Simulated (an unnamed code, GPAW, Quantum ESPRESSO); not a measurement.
# Angle-resolved view of the (100) face of CsCl-type BaZn (slab Ba3Zn2), part 8 of 8

Aim: the bands that angle-resolved photoemission would see on the (100) face of CsCl-type BaZn (slab Ba3Zn2), and the vacuum level.

unnamed code, Quantum ESPRESSO 7.5 and GPAW 26.7.0; DFT, PBEsol, plane-wave PAW, default files, scalar-relativistic (the session's first sound run).

So far, work function, upper face (eV): step 2 (relaxing the atoms, PBEsol) 2.53; step 4 (with spin–orbit coupling, PBEsol spin-orbit) 2.50; step 5 (with LDA) 2.64; step 7 (Quantum ESPRESSO: planar potential) 2.50; step 10 (GPAW, plane waves, PBEsol, GPAW) 2.50.

## 11. GPAW with atomic orbitals

This step: DFT, PBEsol, PAW datasets of GPAW, numerical atomic orbitals (LCAO), scalar-relativistic (GPAW 26.7.0).

An atomic-orbital basis pays off in large cells; this run shows what it costs in accuracy.

run.py reads:

```python
import json
import numpy as np
from ase import Atoms
from ase.parallel import paropen
from gpaw import GPAW, PW, FermiDirac, Mixer, MixerDif, setup_paths

setup_paths.insert(0, '.')
atoms = Atoms(['Ba', 'Zn', 'Ba', 'Zn', 'Ba'],
              cell=[[4.078513, 0.0, 0.0], [0.0, 4.078513, 0.0], [0.0, 0.0, 21.157027]],
              scaled_positions=[[1.0, 1.0, 0.680968], [0.5, 0.5, 0.597294], [1.0, 1.0, 0.5], [0.5, 0.5, 0.402706], [1.0, 1.0, 0.319032]],
              pbc=(True, True, True))
params = dict(mode='lcao',
              xc='PBEsol',
              kpts={'size': (10, 10, 1), 'gamma': True},
              occupations=FermiDirac(0.05),
              nbands=-11,
              maxiter=200,
              txt='gs.txt',
              basis='dzp',
              h=0.2,
              mixer=Mixer(0.05, 8, 80))
atoms.calc = calc = GPAW(**params)
atoms.get_potential_energy()
ef = calc.get_fermi_level()
nk, ns = len(calc.get_ibz_k_points()), calc.get_number_of_spins()
out = dict(free=atoms.get_potential_energy(force_consistent=True), ef=ef, nel=calc.get_number_of_electrons(), cell=atoms.cell[:], frac=atoms.get_scaled_positions(wrap=False),
           eig=[[calc.get_eigenvalues(k, s) for k in range(nk)] for s in range(ns)], forces=atoms.get_forces(apply_constraint=False))
out['v'] = calc.get_electrostatic_potential().mean(axis=(0, 1))
out['site_potential'] = calc.get_atomic_electrostatic_potentials()
dos = calc.dos(shift_fermi_level=False)
e = ef + np.arange(-30, 12, 0.05)
out['e'], out['dos'] = e - ef, dos.raw_dos(e, width=0.15)
kpts = [[0.5, 0.5, 0.0], [0.475, 0.475, 0.0], [0.45, 0.45, 0.0], [0.425, 0.425, 0.0], ..., [0.5, 0.464286, 0.0]]  # list cut here
bands = calc.fixed_density(kpts=kpts, symmetry='off', txt='bands.txt')
out['band_e'] = [[bands.get_eigenvalues(k, s) for k in range(len(kpts))] for s in range(ns)]
bands.write('bands.gpw', mode='all')
with paropen('out.json', 'w') as f:
    json.dump(out, f, default=lambda a: a.tolist())
```

Run with:

```bash
$ gpaw-setup -f PBEsol Ba > setup.log
$ gpaw-setup -f PBEsol Zn > setup.log
$ OMP_NUM_THREADS=1 mpirun -n 4 gpaw python run.py > run.log
```

Numbers of over 12 decimals in the logs are rounded to 6 here.

What it wrote:

```text
__  _  _
 | _ |_)|_||  |
 |__||  | ||/\| - 26.7.0

units:  Angstrom and eV
cores:  4
OpenMP: True

Versions:

Paths:

Git-hashes:

OMP_NUM_THREADS: 1

Environment variables:
  GPAW_CPUPY:          False
  GPAW_DEBUG:          False
  GPAW_MPI_BACKEND:    cgpaw
  GPAW_MPI_OPTIONS:    None
  GPAW_NO_C_EXTENSION: False
  GPAW_NO_GPU_MPI:     False
  GPAW_TRACE:          False
  GPAW_USE_GPUS:       False

Input parameters:
  mode=LCAO(),
  basis={'default': 'dzp'},
  h=0.2,
  kpts=MonkhorstPack(size=(10, 10, 1), gamma=True),
  maxiter=200,
  mixer=Pulay(name='pulay', nmaxold=8, beta=0.05, weight=80, sigma=0.015, g_ss=None),
  nbands=-11,
  occupations=Occupations(name='fermi-dirac', width=0.05, fixmagmom=False),
  xc=XC(name='PBEsol')
    .---------.
   /|         |
  / |         |
 *  |         |
 |  |         |
 |  |         |
 |  |         |
 |  |         |
 |  |         |
 |  |         |
 |  |         |
 Ba |         |
 |  |  Zn     |
 |  |         |
 |  |         |
 |  |         |
 Ba |         |
 |  |  Zn     |
[...]
Ba |         |
[...]
|  .---------.
 | /         /
 |/         /
 *---------*

Atoms  # Å, Bohr magnetons
|   | symbol |        x |        y |         z |    initial magnetic moments |
|---|--------|----------|----------|-----------|-----------------------------|
| 0 |     Ba | 4.078513 | 4.078513 | 14.407258 | ( 0.0000,  0.0000,  0.0000) |
| 1 |     Zn | 2.039257 | 2.039257 | 12.636965 | ( 0.0000,  0.0000,  0.0000) |
| 2 |     Ba | 4.078513 | 4.078513 | 10.578513 | ( 0.0000,  0.0000,  0.0000) |
| 3 |     Zn | 2.039257 | 2.039257 |  8.520062 | ( 0.0000,  0.0000,  0.0000) |
| 4 |     Ba | 4.078513 | 4.078513 |  6.749769 | ( 0.0000,  0.0000,  0.0000) |

Unit cell  # Å
| periodic |        x |        y |         z |   lengths |    angles |
|----------|----------|----------|-----------|-----------|-----------|
|      yes | 4.078513 | 0.000000 |  0.000000 |  4.078513 | 90.000000 |
|      yes | 0.000000 | 4.078513 |  0.000000 |  4.078513 | 90.000000 |
|      yes | 0.000000 | 0.000000 | 21.157027 | 21.157027 | 90.000000 |

Number of symmetries: 16
Symmetry operations  # r_c * U_cc + t_c -> r_c
|    | kind |            matrix            |
|----|------|------------------------------|
|  0 |  E   |  1, 0, 0,  0, 1, 0,  0, 0, 1 |
|  1 |  σ   |  1, 0, 0,  0, 1, 0,  0, 0,-1 |
|  2 |  σ   |  1, 0, 0,  0,-1, 0,  0, 0, 1 |
|  3 |  C2  |  1, 0, 0,  0,-1, 0,  0, 0,-1 |
|  4 |  σ   |  0, 1, 0,  1, 0, 0,  0, 0, 1 |
|  5 |  C2  |  0, 1, 0,  1, 0, 0,  0, 0,-1 |
|  6 |  C4  |  0, 1, 0, -1, 0, 0,  0, 0, 1 |
|  7 |  S4  |  0, 1, 0, -1, 0, 0,  0, 0,-1 |
|  8 |  C4  |  0,-1, 0,  1, 0, 0,  0, 0, 1 |
|  9 |  S4  |  0,-1, 0,  1, 0, 0,  0, 0,-1 |
| 10 |  σ   |  0,-1, 0, -1, 0, 0,  0, 0, 1 |
| 11 |  C2  |  0,-1, 0, -1, 0, 0,  0, 0,-1 |
| 12 |  σ   | -1, 0, 0,  0, 1, 0,  0, 0, 1 |
| 13 |  C2  | -1, 0, 0,  0, 1, 0,  0, 0,-1 |
| 14 |  C2  | -1, 0, 0,  0,-1, 0,  0, 0, 1 |
| 15 |  i   | -1, 0, 0,  0,-1, 0,  0, 0,-1 |

BZ-sampling:
  Number of BZ points: 100
  Number of IBZ points: 21

  Monkhorst-Pack size: [10, 10, 1]
  Monkhorst-Pack shift: [0.05, 0.05, 0.0]

K-points  # in reciprocal-cell coordinates
|     |                                coordinates |     weight |
|-----|--------------------------------------------|------------|
|   0 | (  0.00000000,   0.00000000,   0.00000000) | 0.01000000 |
|   1 | (  0.10000000,   0.00000000,   0.00000000) | 0.04000000 |
|   2 | (  0.10000000,   0.10000000,   0.00000000) | 0.04000000 |
|   3 | (  0.20000000,   0.00000000,   0.00000000) | 0.04000000 |
|   4 | (  0.20000000,   0.10000000,   0.00000000) | 0.08000000 |
|   5 | (  0.20000000,   0.20000000,   0.00000000) | 0.04000000 |
|   6 | (  0.30000000,   0.00000000,   0.00000000) | 0.04000000 |
|   7 | (  0.30000000,   0.10000000,   0.00000000) | 0.08000000 |
|   8 | (  0.30000000,   0.20000000,   0.00000000) | 0.08000000 |
|   9 | (  0.30000000,   0.30000000,   0.00000000) | 0.04000000 |
| ... |                                            |            |
[...]
basis functions: 129
Spin-components: 1 (collinear spins)
Bands:           38
Projectors:      30
Spin-degeneracy: 2
Datatype:        <class 'complex'>

  Storage: CPU
  Wave functions: 1_647_072 bytes (411_768 per core)

Parallelization:
  kpt:    4
  domain: 1
  band:   1

Density:
  Valence electrons: 54.0
  Components: 1
  Grid points: [ 20  20 104]
  Charge: 0.0  # |e|

Potential:
  Grid points: [ 20  20 104]

species:
  Ba:
    name:    Barium
    Z:       56.0
    valence: 10
    core:    46
    charge:  0.0  # [|e|]
    compensation charges:
      type: gauss
      rc: 0.37  # [Å]
      lmax: 2
    cutoffs:
      filter: 2.06  # [Å]
      core: 2.33  # [Å]
    projectors
    | kind |    occ | energy [eV] | rcut [Å] |
    |------|--------|-------------|----------|
    |   5s |  2.000 |     -33.673 |    1.164 |
    |   6s |  2.000 |      -3.245 |    1.164 |
    |   5p |  6.000 |     -18.749 |    1.164 |
    |    p |        |       0.000 |    1.164 |
    |    d |        |       0.000 |    1.164 |
    |    d |        |      27.211 |    1.164 |

    LCAO basis set for Ba:
      Name: dzp
      File: Ba.dzp.basis.gz
[...]
Density:
  Valence electrons: 54.0
  Components: 1
  Grid points: [ 20  20 104]
  Charge: 0.0  # |e|

Potential:
  Grid points: [ 20  20 104]

species:
  Ba:
    name:    Barium
    Z:       56.0
    valence: 10
    core:    46
    charge:  0.0  # [|e|]
    compensation charges:
      type: gauss
      rc: 0.37  # [Å]
      lmax: 2
    cutoffs:
      filter: 2.06  # [Å]
      core: 2.33  # [Å]
    projectors
    | kind |    occ | energy [eV] | rcut [Å] |
    |------|--------|-------------|----------|
    |   5s |  2.000 |     -33.673 |    1.164 |
    |   6s |  2.000 |      -3.245 |    1.164 |
    |   5p |  6.000 |     -18.749 |    1.164 |
    |    p |        |       0.000 |    1.164 |
    |    d |        |       0.000 |    1.164 |
    |    d |        |      27.211 |    1.164 |

    LCAO basis set for Ba:
      Name: dzp
      File: Ba.dzp.basis.gz
      Number of radial functions: 11
      Number of spherical harmonics: 29
        l=0, rc=4.8906 Bohr: 5s-sz confined orbital
        l=0, rc=12.3125 Bohr: 6s-sz confined orbital
        l=1, rc=5.8125 Bohr: 5p-sz confined orbital
        l=1, rc=15.7188 Bohr: 6p-sz confined orbital
        l=2, rc=10.7812 Bohr: 5d-sz confined orbital
        l=0, rc=2.6875 Bohr: 5s-dz split-valence wave
        l=0, rc=7.6562 Bohr: 6s-dz split-valence wave
        l=1, rc=3.3281 Bohr: 5p-dz split-valence wave
        l=1, rc=9.9688 Bohr: 6p-dz split-valence wave
        l=2, rc=6.4375 Bohr: 5d-dz split-valence wave
        l=1, rc=12.3125 Bohr: p-type Gaussian polarization
      Number of RI-basis functions 0

  Zn:
    name:    Zinc
    Z:       30.0
    valence: 12
    core:    18
    charge:  0.0  # [|e|]
    compensation charges:
      type: gauss
      rc: 0.37  # [Å]
      lmax: 2
    cutoffs:
      filter: 2.14  # [Å]
      core: 2.28  # [Å]
    projectors
    | kind |    occ | energy [eV] | rcut [Å] |
    |------|--------|-------------|----------|
    |   4s |  2.000 |      -5.996 |    1.286 |
    |   4p |  0.000 |      -1.076 |    1.270 |
    |   3d | 10.000 |     -10.170 |    1.180 |
    |    s |        |      21.215 |    1.286 |
    |    p |        |      26.135 |    1.270 |
    |    d |        |      17.041 |    1.180 |

    LCAO basis set for Zn:
      Name: dzp
      File: Zn.dzp.basis.gz
      Number of radial functions: 7
      Number of spherical harmonics: 21
        l=0, rc=8.1562 Bohr: 4s-sz confined orbital
        l=1, rc=12.4062 Bohr: 4p-sz confined orbital
        l=2, rc=4.3594 Bohr: 3d-sz confined orbital
        l=0, rc=4.7188 Bohr: 4s-dz split-valence wave
        l=1, rc=7.4844 Bohr: 4p-dz split-valence wave
        l=2, rc=2.8125 Bohr: 3d-dz split-valence wave
        l=1, rc=8.1562 Bohr: p-type Gaussian polarization
      Number of RI-basis functions 0

Reference energy: -761217.675301  # eV

eigensolver:
  <gpaw.new.lcao.eigensolver.LCAOEigensolver object at 0x4498e33bb500>
density mixing:
  Pulay-Mixer
  Linear mixing parameters: 0.05
  Old densities: 8
  Fourier metric: weight=80, sigma=0.015

occupation numbers:
  Fermi-Dirac:
    width: 0.0500  # eV

FastPoissonSolver using
    Stencil: 6*3+1=19 point O(h^6) finite-difference Laplacian
    FFT axes: [np.int64(0), np.int64(1), np.int64(2)]
    FST axes: []

xc functional:
  name: PBEsol with 2 nearest neighbor stencil
interpolation: tri-quintic # 5. degree polynomial

convergence criteria:
- Maximum [total energy] change in last 3 cyles: 0.0005 eV / valence electron
- Maximum integral of absolute [dens]ity change: 0.0001 electrons / valence electron
- Maximum integral of absolute [eigenst]ate change: 4e-08 eV^2 / valence electron
maximum number of iterations: 200

SCF iterations
|iter     |      energy | eigst |  dens |
|---------|-------------|-------|-------|
|iter:   1|  -10.846907 |      c|       |
|iter:   2|   -9.774851 |      c| -1.12 |
|iter:   3|   -9.104589 |      c| -1.20 |
|iter:   4|   -8.929855 |      c| -1.34 |
|iter:   5|   -8.693748 |      c| -1.42 |
|iter:   6|   -8.663155 |      c| -1.75 |
|iter:   7|   -8.637761 |      c| -1.85 |
|iter:   8|   -8.644328c|      c| -2.24 |
|iter:   9|   -8.634921c|      c| -2.21 |
|iter:  10|   -8.634656c|      c| -2.79 |
|iter:  11|   -8.634364c|      c| -2.97 |
|iter:  12|   -8.634382c|      c| -3.31 |
|iter:  13|   -8.634398c|      c| -3.44 |
|iter:  14|   -8.634390c|      c| -4.19c|

Converged in 14 steps
Energy contributions relative to reference atoms: (reference = -761217.675301)

Energy contributions:
  Kinetic:          -7.187279
  Coulomb:          17.092893
  Zero:              0.139395
  External:          0.000000
  Xc:              -18.662605
  Entropy:          -0.033590
  Spinorbit:         0.000000
  ----------------------------
  Free energy:      -8.651185
  Extrapolated:     -8.634390

dipole moment: (-74.049654, -74.049654, 0.000000)  # |e|*Ang

Fermi level: 2.186
Eigenvalues  # (at kpt = [0.000, 0.000, 0.000])
| band index |      eig [eV] | occ [0-2] |
|------------|---------------|-----------|
|          0 |       -26.502 |     2.000 |
|        ... |               |           |
|         18 |        -4.551 |     2.000 |
|         19 |        -4.551 |     2.000 |
|         20 |        -4.530 |     2.000 |
|         21 |        -4.518 |     2.000 |
|         22 |        -2.767 |     2.000 |
|         23 |        -1.942 |     2.000 |
|         24 |         0.359 |     2.000 |
|         25 |         1.613 |     2.000 |
|         26 |         2.509 |     0.003 |
[...]
|         30 |         2.805 |     0.000 |
|         31 |         3.182 |     0.000 |
|         32 |         3.908 |     0.000 |
|         33 |         3.908 |     0.000 |
|        ... |               |           |
|         37 |         5.925 |     0.000 |

No gap
No difference between direct/indirect transitions

Forces  # eV/Ang
|        x |        y |        z |
|----------|----------|----------|
| -0.00000 | -0.00000 |  0.06446 |  # Ba   0
| -0.00000 | -0.00000 | -0.01369 |  # Zn   1
|  0.00000 |  0.00000 |  0.00000 |  # Ba   2
|  0.00000 | -0.00000 |  0.01369 |  # Zn   3
| -0.00000 | -0.00000 | -0.06446 |  # Ba   4

```

This step gave:

```yaml
free_energy: -8.651 eV
fermi_energy: 2.186 eV
work_function_upper_face: 2.489 eV
work_function_lower_face: 2.489 eV
dos_at_the_fermi_level: 4.074 states/eV/cell
```

A(k,E), total over k along the path and E. Zero: Fermi level.

Values in eV⁻¹, 12 rows by 16 columns, each cell a mean:
```
4.7 4.0 3.9 3.3 2.0 2.0 2.1 2.1 2.5 3.2 3.0 2.8 2.4 3.2 3.4 4.7
1.1 2.3 2.0 3.8 4.0 2.8 2.3 2.5 3.3 3.7 4.6 4.2 5.0 4.8 3.4 1.1
1.8 1.3 2.2 3.1 4.3 5.2 5.2 5.1 4.3 3.9 3.8 4.8 3.2 0.6 0.8 1.7
2.2 2.4 4.3 4.0 2.1 1.5 1.7 1.6 1.5 1.3 0.9 0.5 1.9 3.3 2.3 2.2
3.1 2.9 1.0 0.5 1.2 0.9 0.7 0.8 1.8 2.0 1.7 1.2 1.4 1.8 3.0 3.1
0.2 0.2 0.1 0.1 0.1 0.8 1.1 1.0 0.3 0.1 0.4 0.8 0.3 0.1 0.2 0.2
1.1 1.0 0.5 0.1 0.1 0.1 0.1 0.1 0.1 0.1 0.2 0.4 0.4 0.6 1.1 1.1
1.1 1.2 1.7 1.9 1.2 1.0 0.7 0.9 1.1 1.8 2.0 1.8 1.8 1.6 1.1 1.1
0.1 0.1 0.1 0.2 1.0 1.2 1.3 1.2 1.1 0.4 0.1 0.1 0.1 0.1 0.1 0.1
0.2 0.2 0.2 0.2 0.2 0.3 0.4 0.3 0.2 0.2 0.2 0.2 0.2 0.2 0.2 0.2
8.5 8.4 8.4 8.3 8.2 8.1 8.2 8.1 8.1 8.1 8.1 8.1 8.2 8.3 8.4 8.5
2.1 2.2 2.2 2.3 2.4 2.5 2.4 2.4 2.5 2.4 2.4 2.4 2.4 2.2 2.2 2.1
```
Columns: k along the path (Å⁻¹) from 0 to 2.63; rows upwards: E (eV) from -7.7 to 2.97.

Peaks of A(k,E) at the labelled points: for each region the eleven nearest the zero at most, each over 6 % of that point's highest, and the highest may be left out; weight and spread sum the levels within three half widths or 0.3 eV, so near peaks share levels. Peaks of the spectral function, the first 40 of 88 rows:

```tsv
point	weight on	E (eV)	A (1/eV)	weight near the peak	rms spread of levels (eV)
M	total	-6.76	33.1	10	0.041
M	total	-3.56	4.064	1	0
M	total	-2.94	4.076	1	0
M	total	-1.04	11.88	3	0.008
M	total	-0.2	8.108	2	0
M	total	0.96	4.448	2	0.124
M	total	1.2	4.48	2	0.124
M	total	2.32	8.756	3	0.107
M	total	2.54	6.084	5	0.188
M	total	2.74	8.869	3	0.092
M	top	-6.74	12.17	3.777	0.044
M	top	-3.56	1.262	0.308	0
M	top	-2.94	1.768	0.437	0
M	top	-1.04	3.677	0.926	0.008
M	top	-0.2	3.326	0.824	0
M	top	0.96	1.523	0.682	0.124
M	top	1.2	1.539	0.682	0.124
M	top	2.32	3.652	1.298	0.109
M	top	2.54	2.772	2.181	0.186
M	top	2.74	3.917	1.353	0.092
M	middle	-6.76	8.763	2.446	0.031
M	middle	-3.56	1.54	0.384	0
M	middle	-2.94	0.54	0.126	0
M	middle	-1.04	4.524	1.148	0.009
M	middle	-0.2	1.454	0.352	0
M	middle	0.96	1.403	0.635	0.124
M	middle	1.2	1.399	0.635	0.124
M	middle	2.32	1.428	0.395	0.078
M	middle	2.74	0.999	0.281	0.077
Γ	total	-6.74	35.19	10	0.032
Γ	total	-4.96	4.077	1	0
Γ	total	-4.12	4.031	1	0
Γ	total	-1.82	4.015	1	0
Γ	total	-0.58	4.124	1	0
Γ	total	0.36	9.091	5	0.112
Γ	total	0.54	10.85	5	0.112
Γ	total	1	4.628	1	0
Γ	total	1.72	8.188	2	0
Γ	total	2.52	8.04	2	0
Γ	top	-6.74	13.43	3.833	0.033
```

The planar mean, electrostatic potential oscillates, so the rows of the table below give means over windows of 1.53 Å about each position, cut where the curve ends. Its maxima inside the range that stand out by 2 % of the span (Å: eV): 7.8: -2.44, 9.4: -0.693, 11.8: -0.693, 13.3: -2.44. Its minima: 6.7: -19.0, 8.5: -4.87, 10.6: -18.8, 12.6: -4.87, 14.4: -19.0.

From the Fermi level. Planar mean, electrostatic potential against z; means over each step:

```tsv
z (Å)	planar mean, electrostatic potential (eV)
0.77	2.49
2.29	2.48
3.82	2.27
5.35	-0.396
6.88	-12.1
8.41	-3.26
9.95	-8.17
11.47	-5.31
13.00	-3.78
14.53	-12.1
16.06	0.714
17.59	2.35
19.12	2.48
20.65	2.49
```

The DOS has structure finer than the step of the table below, so its rows give means over 0.5 eV, whole bins alone (the curve runs from -15.6 to 2.1 eV). Peaks (eV: height): -14.10: 22.0, -6.80: 66.7, 0.80: 8.90.

The DOS by E, zero at the Fermi level; means over each step:

```tsv
E (eV)	DOS (states/eV/cell)
-15.0	0
-14.5	1.93
-14.0	17.6
-13.5	13.5
-13.0	2.99
-12.5	5.5e-4
-12.0	0
-11.5	0
-11.0	0
-10.5	0
-10.0	0
-9.5	0
-9.0	0
-8.5	0
-8.0	0
-7.5	8.5e-4
-7.0	20.5
-6.5	19.5
-6.0	7.5e-4
-5.5	3.0e-4
-5.0	0.230
-4.5	0.656
-4.0	1.95
-3.5	4.38
-3.0	0.779
-2.5	0.00640
-2.0	0.0781
-1.5	0.756
-1.0	2.83
-0.5	6.32
0.0	4.12
0.5	5.70
1.0	6.84
1.5	7.17
```

Levels are drawn here with a half width of 0.08 eV, so heights of A(k,E) don't compare between steps with other widths.

## 12. The programs side by side

Each program ran the same cell and functional with its own potentials and basis. Levels are from each run's zero of energy. The LCAO run uses a double-zeta polarised basis, which isn't converged: its levels can miss those of plane waves by tenths of an eV or more, filled ones included.

```tsv
quantity	unnamed code	QE	GPAW	GPAW LCAO
work function, upper face (eV)	2.50	2.50	2.50	2.49
level at M (eV)	-1.02	-1.02	-1.02	-1.03
level at M (eV)	-1.01	-1.01	-1.02	-1.03
level at M (eV)	-0.19	-0.20	-0.20	-0.20
level at M (eV)	0.82	0.83	0.89	0.95
level at Γ (eV)	0.29	0.29	0.29	0.32
level at Γ (eV)	0.41	0.41	0.39	0.37
level at Γ (eV)	0.54	0.54	0.53	0.56
level at Γ (eV)	0.57	0.56	0.56	0.56
level at X (eV)	-0.69	-0.69	-0.69	-0.71
level at X (eV)	0.69	0.69	0.69	0.70
level at X (eV)	0.69	0.69	0.69	0.70
level at X (eV)	0.74	0.73	0.72	0.71
```

## 13. Outcome

```yaml
work_function: 2.50 eV
states_held_at_the_top: 0.29 eV at Γ (45 % on each face); 0.54 eV at Γ (50 % on each face); 0.57 eV at Γ (45 % on each face); 0.69 eV at X (49 % on each face)
```

In words: The Fermi level of the (100) face of CsCl-type BaZn (slab Ba3Zn2) lies 2.50 eV below the vacuum. 7 levels of weight over 0.3 between −3.0 and 2.7 eV at the labelled points keep to the outer layers (over 36 % in the top region, under 6 % in the middle), as surface states do (in so thin a slab a quantum-well level with a node in the middle can look the same); of these the nearest to the zero is at 0.29 eV (Γ), an empty state that only inverse or two-photon photoemission would see. At 21.2 eV the valence spectrum has its highest listed peaks within 10.8 eV at 0.5 eV (Ba 5d*) and 6.8 eV (Zn 3d). At 1486.7 eV the valence spectrum has its highest listed peak within 13 eV at 6.8 eV (Zn 3d). The shell named is the one with most of the intensity, cross sections included, not always the one with most states there. In the main run, from 1486.7 eV towards hard X-rays the Ba 5s share grows by 20 points, as its cross section falls more slowly with photon energy than those of the shells it gains on. With spin-orbit coupling on, the work function stays within 0.02 eV. With LDA, the work function moves from 2.50 to 2.64 eV. The plane-wave programs agree on the work function, upper face to 0.01 eV. Over the 12 levels in this table, those of QE differ from the unnamed code's by 0.003 eV on average and 0.011 eV at most, matching each to the nearest level within 0.3 eV. Over the 12 levels in this table, those of GPAW differ from the unnamed code's by 0.013 eV on average and 0.068 eV at most, matching each to the nearest level within 0.3 eV. Over the 12 levels in this table, those of GPAW LCAO differ from the unnamed code's by 0.029 eV on average and 0.129 eV at most, matching each to the nearest level within 0.3 eV. The structure comes from a computed Materials Project entry, not from a measurement. Semilocal functionals put filled localised shells such as Zn 3d too near the top of the filled states. Small or evenly spaced maxima in the DOS and spectra can be ripples of the k-mesh or the slab's few quantum-well levels. The slab's own atoms span 7.7 Å, so bulk bands appear as a few quantum-well levels, and states of the two faces can mix.

[Logs are printed without paths, hosts, clocks, repeated set-up lines and the standing remarks that a program may print on its own settings, such as how far it seeks lower states.]

[Hosts, paths, dates, database ids (printed as entryN), source tags and the programs' standing remarks are cut or masked in the printed files.]

[Maps of the electrostatic potential energy from the unnamed code leave out the sawtooth potential of an applied field or a dipole correction, so their vacuum need not be flat; work functions include it.]
